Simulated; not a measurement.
# V_C-H in C (Fd-3m): charge-transition levels and formation energies

Wanted: the transition levels of a complex in C (Fd-3m), from a cell of 128 host atoms with 1 C taken out and 1 H put in.

Main program and level: unnamed code; place-levels on PBEsol runs: charge-transition levels and formation energies with image-charge correction and potential alignment at the atomic sites; PAW set soft_1.

Experimental background.

For C, diamond (bulk crystal), “Fermi level pinning by defects can explain the large reported carbon 1s binding energy variations in diamond” (2019, arxiv:1902.02958) quotes earlier work: band gap (band gap, experimental literature value) 5.5 eV [literature value quoted in passing in the introduction; temperature not stated].

Most raw output is cut from this account.

## 1. Set-up

The cell holds 128 atoms: 127 C and 1 H. Cell: a = 10.052 Å, b = 10.052 Å, c = 10.052 Å, α = 60.0°, β = 60.0°, γ = 60.0°. It derives from C (space group Fd-3m). Nearest the centre at fractional (0.500, 0.500, 0.500): H128 at 0.44 Å, C85 at 1.54 Å, C54 at 1.54 Å, C84 at 1.54 Å, C78 at 1.54 Å, C53 at 2.51 Å, C55 at 2.51 Å, C83 at 2.51 Å.

Known beforehand: the electronic dielectric constant, 5.87, and the static one, 5.87, from a response run on this crystal (DFPT, PBEsol) at that run's own cell.

The cell's shortest repeat is 10.1 Å.

## 2. What was run first

A transition level is the Fermi level at which two charge states cost the same, so each charge needs its own total energy, at its own relaxed structure.

Random displacements of about 0.05 Å break the site symmetry at the start, so that the relaxation can reach a distorted minimum if there is one. Forces are taken at one point at (¼, ¼, ¼). The cell holds 1 electron more than the neutral one, with a uniform background that keeps it neutral on the whole.

The sampling was tested on the host first: at the k-points planned (1x1x1 shifted 0.25 0.25 0.25) its energy lies 0.034 eV an atom from the dense-mesh value, so the final energies take a denser sampling.

One of the inputs; charge, spin and start change from state to state.

File qm1.relax/input.yaml:

```yaml
crystal:
  lattice:
    - [0.0, 7.10752372, 7.10752372]
    - [7.10752372, 0.0, 7.10752372]
    - [7.10752372, 7.10752372, 0.0]
  atoms:
    - { symbol: C, position: [0.0, 0.0, 0.0] }
    - { symbol: C, position: [0.0625, 0.0625, 0.0625] }
[... 50 atom lines left out ...]
    - { symbol: C, position: [0.25, 0.5, 0.5] }
    - { symbol: C, position: [0.3125, 0.5625, 0.5625] }
    - { symbol: C, position: [0.25, 0.5, 0.75] }
    - { symbol: C, position: [0.3125, 0.5625, 0.8125] }
[... 4 atom lines left out ...]
    - { symbol: C, position: [0.25, 0.75, 0.5] }
[... 15 atom lines left out ...]
    - { symbol: C, position: [0.5, 0.25, 0.5] }
    - { symbol: C, position: [0.5625, 0.3125, 0.5625] }
    - { symbol: C, position: [0.5, 0.25, 0.75] }
    - { symbol: C, position: [0.5625, 0.3125, 0.8125] }
[... 2 atom lines left out ...]
    - { symbol: C, position: [0.5, 0.5, 0.25] }
    - { symbol: C, position: [0.5625, 0.5625, 0.3125] }
    - { symbol: C, position: [0.5625, 0.5625, 0.5625] }
    - { symbol: C, position: [0.5, 0.5, 0.75] }
[... 3 atom lines left out ...]
    - { symbol: C, position: [0.5, 0.75, 0.25] }
    - { symbol: C, position: [0.5625, 0.8125, 0.3125] }
    - { symbol: C, position: [0.5, 0.75, 0.5] }
[... 15 atom lines left out ...]
    - { symbol: C, position: [0.75, 0.25, 0.5] }
[... 5 atom lines left out ...]
    - { symbol: C, position: [0.75, 0.5, 0.25] }
[... 1 atom line left out ...]
    - { symbol: C, position: [0.75, 0.5, 0.5] }
[... 11 atom lines left out ...]
    - { symbol: H, position: [0.446296, 0.517901, 0.517901] }
  host:
    repeats: [4, 4, 4]
    atoms:
      - { symbol: C, position: [0.0, 0.0, 0.0] }
      - { symbol: C, position: [0.25, 0.25, 0.25] }
total_charge: -1
basis:
  ecutwfc: 420
  xc_grid: 2
hamiltonian:
  xc: pbesol
  pseudopotentials: { kind: paw, paw: { folder: soft_1 }, xc_functional: pbe }
kpoints:
  mp_grid: { grid: [1, 1, 1], shift: [0.25, 0.25, 0.25] }
scf:
  occupations: { method: fixed }
  max_iter: 80
output:
  forces: true
  charged_corrections:
    epsilon: 5.87
    static_epsilon: 5.87
    defect_position: [0.5, 0.5, 0.5]
relax:
  f_tol: 0.02
  max_steps: 80
  random_displacement: { amplitude: 0.05, seed: 9200 }
checkpoint:
  write: "../qm1.relax.run"
  compress: false
  write_wavefunctions: true
  write_every: 100000
```

The run is started by

```sh
$ dft run input.yaml --threads 4 --pin off --max-ram 15073MiB --backend cpu --events-out ev --progress --plain --runs-dir out
```

Defect states can disperse in a cell of this size, so the energy is taken again at a 2×2×2 shifted mesh, on the relaxed structure.

The run of this state that the levels use, under PBEsol:

File qm1.point/input.yaml:

```yaml
crystal:
  checkpoint: "../qm1.relax.run"
  host: checkpoint
total_charge: -1
basis:
  ecutwfc: 420
  xc_grid: 2
hamiltonian:
  xc: pbesol
  pseudopotentials: { kind: paw, paw: { folder: soft_1 }, xc_functional: pbe }
kpoints:
  mp_grid: { grid: [2, 2, 2], shift: [0.5, 0.5, 0.5] }
scf:
  occupations: { method: fermi_dirac, width: 0.01 }
  max_iter: 80
output:
  forces: true
  eigenvalues: true
  charged_corrections:
    epsilon: 5.87
    static_epsilon: 5.87
    defect_position: [0.5, 0.5, 0.5]
  eigenstates: { localisation: true }
  populations: true
  band_densities: [{ bands: [v1, v1] }, { bands: [c1, c1] }]
  write_density: true
  write_potential: true
  volumetric_format: npy
  elf: true
checkpoint:
  read: "../qm1.relax.run"
  write: "../qm1.point.run"
  compress: false
  write_wavefunctions: false
  write_every: 100000
```

Relaxations under PBEsol at one point at (¼, ¼, ¼); times on 4 threads of Arm Neoverse V2, shared host:

| charge | moment (μB) | occupations | outcome | steps | largest displacement against the far atoms (Å) | time |
| --- | --- | --- | --- | --- | --- | --- |
| −1 | 0 | fixed | converged | 8 | 0.17 | 2.2 min |
| −1 | 2 | fixed | converged | 7 | 0.14 | 2.5 min |
| 0 | 1 | fixed | converged | 8 | 0.16 | 4.3 min |
| +1 | 0 | fixed | converged | 7 | 0.17 | 80 s |
| +1 | 2 | fixed | converged | 9 | 0.18 | 4.6 min |

Single points under PBEsol at a 2×2×2 shifted mesh; times on 4 threads of Arm Neoverse V2, shared host:

| charge | moment (μB) | occupations | outcome | time |
| --- | --- | --- | --- | --- |
| −1 | 0 | fermi-dirac | converged | 95 s |
| −1 | 2 | fermi-dirac | converged | 3 min |
| 0 | 1 | fermi-dirac | converged | 4.2 min |
| +1 | 0 | fermi-dirac | converged | 97 s |
| +1 | 2 | fermi-dirac | converged | 3.8 min |

Distances (Å) from the ideal centre to the nearest atoms after relaxation with PBEsol:

| charge | moment (μB) | 1. | 2. | 3. | 4. | 5. | 6. |
| --- | --- | --- | --- | --- | --- | --- | --- |
| −1 | 0 | H 0.57 | C 1.62 | C 1.65 | C 1.66 | C 1.68 | C 2.47 |
| −1 | 2 | H 0.58 | C 1.65 | C 1.65 | C 1.66 | C 1.66 | C 2.49 |
| 0 | 1 | H 0.60 | C 1.66 | C 1.67 | C 1.67 | C 1.69 | C 2.47 |
| +1 | 0 | H 0.61 | C 1.67 | C 1.69 | C 1.70 | C 1.70 | C 2.48 |
| +1 | 2 | H 0.51 | C 1.64 | C 1.70 | C 1.71 | C 1.72 | C 2.48 |

## 3. Levels against the band edges, PBEsol

A charged cell interacts with its images and the background, and its potential has another zero than the host's. place-levels removes the first by a point-charge model, screened by the static dielectric constant since the ions have relaxed around the charge, and the second by comparing potentials at atoms far from the defect.

The host is a run of the defect-free crystal in the same cutoffs, grids and k-points, so that basis and sampling errors cancel in part in the differences. The host is run in a cell of 2 atoms on a matching mesh. Its band edges are searched through the zone by a band path, so the gap is smaller than, or equal to, that on the mesh. Chemical potentials are energies per atom of C (diamond) and H (H2 molecule), run with the same functional and cutoff. Carbon is taken as diamond, which semilocal functionals can put about 0.1 eV an atom over graphite.

File levels.point.yaml:

```yaml
host:
  run: host.point.run
states: [qm1.point.run, qm1_M2.point.run, q0_M1.point.run, qp1.point.run, qp1_M2.point.run]
geometry_from:
  qm1.point.run: qm1.relax.run
  qm1_M2.point.run: qm1_M2.relax.run
  q0_M1.point.run: q0_M1.relax.run
  qp1.point.run: qp1.relax.run
  qp1_M2.point.run: qp1_M2.relax.run
  host.point.run: host.relax.run
chemical_potentials:
  C:
    energy: -246.668769
    dataset: "<sha256 of the dataset>"
  H:
    energy: -15.609228
    dataset: "<sha256 of the dataset>"
epsilon: 5.87
static_epsilon: 5.87
vertical:
  - { from: qm1.point.run, to: qm1.point_neutral.run }
  - { from: qm1_M2.point.run, to: qm1_M2.point_neutral.run }
  - { from: qp1.point.run, to: qp1.point_neutral.run }
  - { from: qp1_M2.point.run, to: qp1_M2.point_neutral.run }
```

The run is started by

```sh
$ dft place-levels levels.point.yaml -- --threads 4 --pin off --max-ram 15073MiB
```

Elapsed: 0.79 s, on 4 threads of Arm Neoverse V2, shared host.

Levels between the charges placed, in eV above the valence top:

|  | gap (eV) | (+1/0) | (0/−1) |
| --- | --- | --- | --- |
| PBEsol | 4.02 | 0.53 | 1.72 |

Corrections by state:

| charge | moment (μB) | image terms and alignment (eV) | band filling (eV) | ε used | over the lowest of its charge, as the program ranks them, band filling apart (eV) |
| --- | --- | --- | --- | --- | --- |
| +1 | 0.0 | 0.166 | - | 5.87 | 0.000 |
| 0 | 1.0 | 0.000 | - | - | 0.000 |
| −1 | 2.0 | 0.506 | - | 5.87 | 0.000 |
| +1 | 2.0 | 0.170 | - | 5.87 | 0.571 |
| −1 | 0.0 | 0.510 | - | 5.87 | 0.354 |

The charged structures listed were also run neutral, and place-levels reads from each pair, by the potential or the spins, how wide the charge is by which they differ; that can be the carrier of either run.

| charge | rms radius (Å) | spread where it is widest against the cell (Å) | wide from (Å) | reading |
| --- | --- | --- | --- | --- |
| +1 | 2.5 | 1.71 | 1.42 | wide |
| −1 | 2.2 | 1.57 | 1.42 | wide |

The neutral runs of these pairs need not share the spin of the lowest neutral state, and very wide values only mean spread over the cell.

From the program's caveats on the states, each cut to its opening words:

- charge +1: it parts from the run at its places by a charge that spreads by about 1.7 Å along one vector (1.4 Å or more is wide), by its potential at epsilon 5.87, taken [...]
- charge −1 (2 μB), +1 (2 μB): it parts from the run at its places by a charge that spreads by about 1.6 Å along one vector (1.4 Å or more is wide), by its potential at epsilon 5.87, taken [...]
- charge +1 (2 μB): its moments are held at its close (magnetization.spin_locking), by a field of 0.241 eV a Bohr magneton, and its energy and levels are of the state that this [...]

Chemical potentials of the elements' reference phases, run alike. Formation energy by charge state (elemental references; gap 4.02 eV):

| charge | at valence top (eV) | at conduction bottom (eV) | correction included (eV) |
| --- | --- | --- | --- |
| +1 | 5.11 | 9.13 | 0.17 |
| 0 | 5.64 | 5.64 | 0.00 |
| −1 | 7.37 | 3.35 | 0.51 |

Fermi level (eV), lowest formation energy (eV) and a bar from the least value:
```
     0.00       5.11 #######################
     0.37       5.48 ############################
     0.73       5.64 ##############################
     1.10       5.64 ##############################
     1.46       5.64 ##############################
     1.83       5.54 #############################
     2.19       5.17 ########################
     2.56       4.81 ###################
     2.92       4.44 ##############
     3.29       4.08 ##########
     3.65       3.71 #####
     4.02       3.35
```

## 4. The same at the relaxations' own k-points

The relaxations' own energies give the levels at their sampling, for comparison.

File levels.relax_mesh.yaml:

```yaml
host:
  run: host.relax.run
states: [qm1.relax.run, qm1_M2.relax.run, q0_M1.relax.run, qp1.relax.run, qp1_M2.relax.run]
chemical_potentials:
  C:
    energy: -246.668769
    dataset: "<sha256 of the dataset>"
  H:
    energy: -15.609228
    dataset: "<sha256 of the dataset>"
```

The run is started by

```sh
$ dft place-levels levels.relax_mesh.yaml -- --threads 4 --pin off --max-ram 15073MiB
```

It took 0.22 s on 4 threads.

Levels between neighbouring charges, in eV above the valence top:

|  | gap (eV) | (+1/0) | (0/−1) |
| --- | --- | --- | --- |
| one point at (¼, ¼, ¼) | 4.01 | 0.61 | 1.88 |
| a 2×2×2 shifted mesh | 4.02 | 0.53 | 1.72 |

Going from one point at (¼, ¼, ¼) to a 2×2×2 shifted mesh moves the levels that carry no band-filling term by up to 0.16 eV and formation energies against the elements by up to 0.44 eV.

## 5. Results

| Item | Value |
| --- | --- |
| gap of the host | 4.02 eV (PBEsol) |
| level (plus 1/0) | 0.53 eV above the valence top |
| level (0/minus 1) | 1.72 eV above the valence top |
| lowest of the charges placed, just above the valence top (0.02 eV) | +1 |
| lowest of the charges placed, just below the conduction bottom (0.02 eV) | −1 |
| lowest formation energy at mid-gap of the charges run, elemental references | 5.36 eV |

What this shows: Of the charges placed (−1, 0 and +1), the lowest changes at 0.53 eV (+1/0) and 1.72 eV (0/−1) above the valence top, in a gap of 4.02 eV. Charges above +1 and below −1 were not placed, so these runs say nothing of levels that involve them. States placed: +1 at 0 μB and 2 μB; 0 at 1 μB; −1 at 2 μB and 0 μB. Other spin states or structures, where not listed, weren't placed. H is taken at its element; compounds, which aren't counted here, bound the chemical potentials and would shift these formation energies. Going from one point at (¼, ¼, ¼) to a 2×2×2 shifted mesh moves the levels that carry no band-filling term by up to 0.16 eV and formation energies against the elements by up to 0.44 eV. What this leaves open: PBEsol makes the gap too small and tends to spread out bound carriers; force components of up to 0.65 eV/Å remain in a run at the final settings.

Computed beside measured:

| quantity | measured | PBEsol |
| --- | --- | --- |
| band gap (least gap of the host) (eV) | 5.5 | 4.02 (-1.48 eV) |

Measured values from arxiv:1902.02958 (2019).

**Verdict.** The band gap is off by -1.48 eV: a clear miss. Local and semilocal functionals usually give gaps below the measured ones. Zero-point and thermal motion shift the measured gap.

[Logs are printed without paths, hosts, clocks, repeated set-up lines and the standing remarks that a program may print on its own settings, such as how far it seeks lower states.]

[Hosts, paths, dates, database ids (printed as entryN), source tags and the programs' standing remarks are cut or masked in the printed files.]

[Where a table of states has a column of steps, it counts the stored structures, which are thinned; the runs took as many ionic steps or more.]

[A defect's name tells the site on which it was built; relaxed atoms can leave that site.]

[For some hosts the program warned that the k-mesh of the response run may be too coarse for force constants and the static dielectric constant; such warnings are not shown here.]
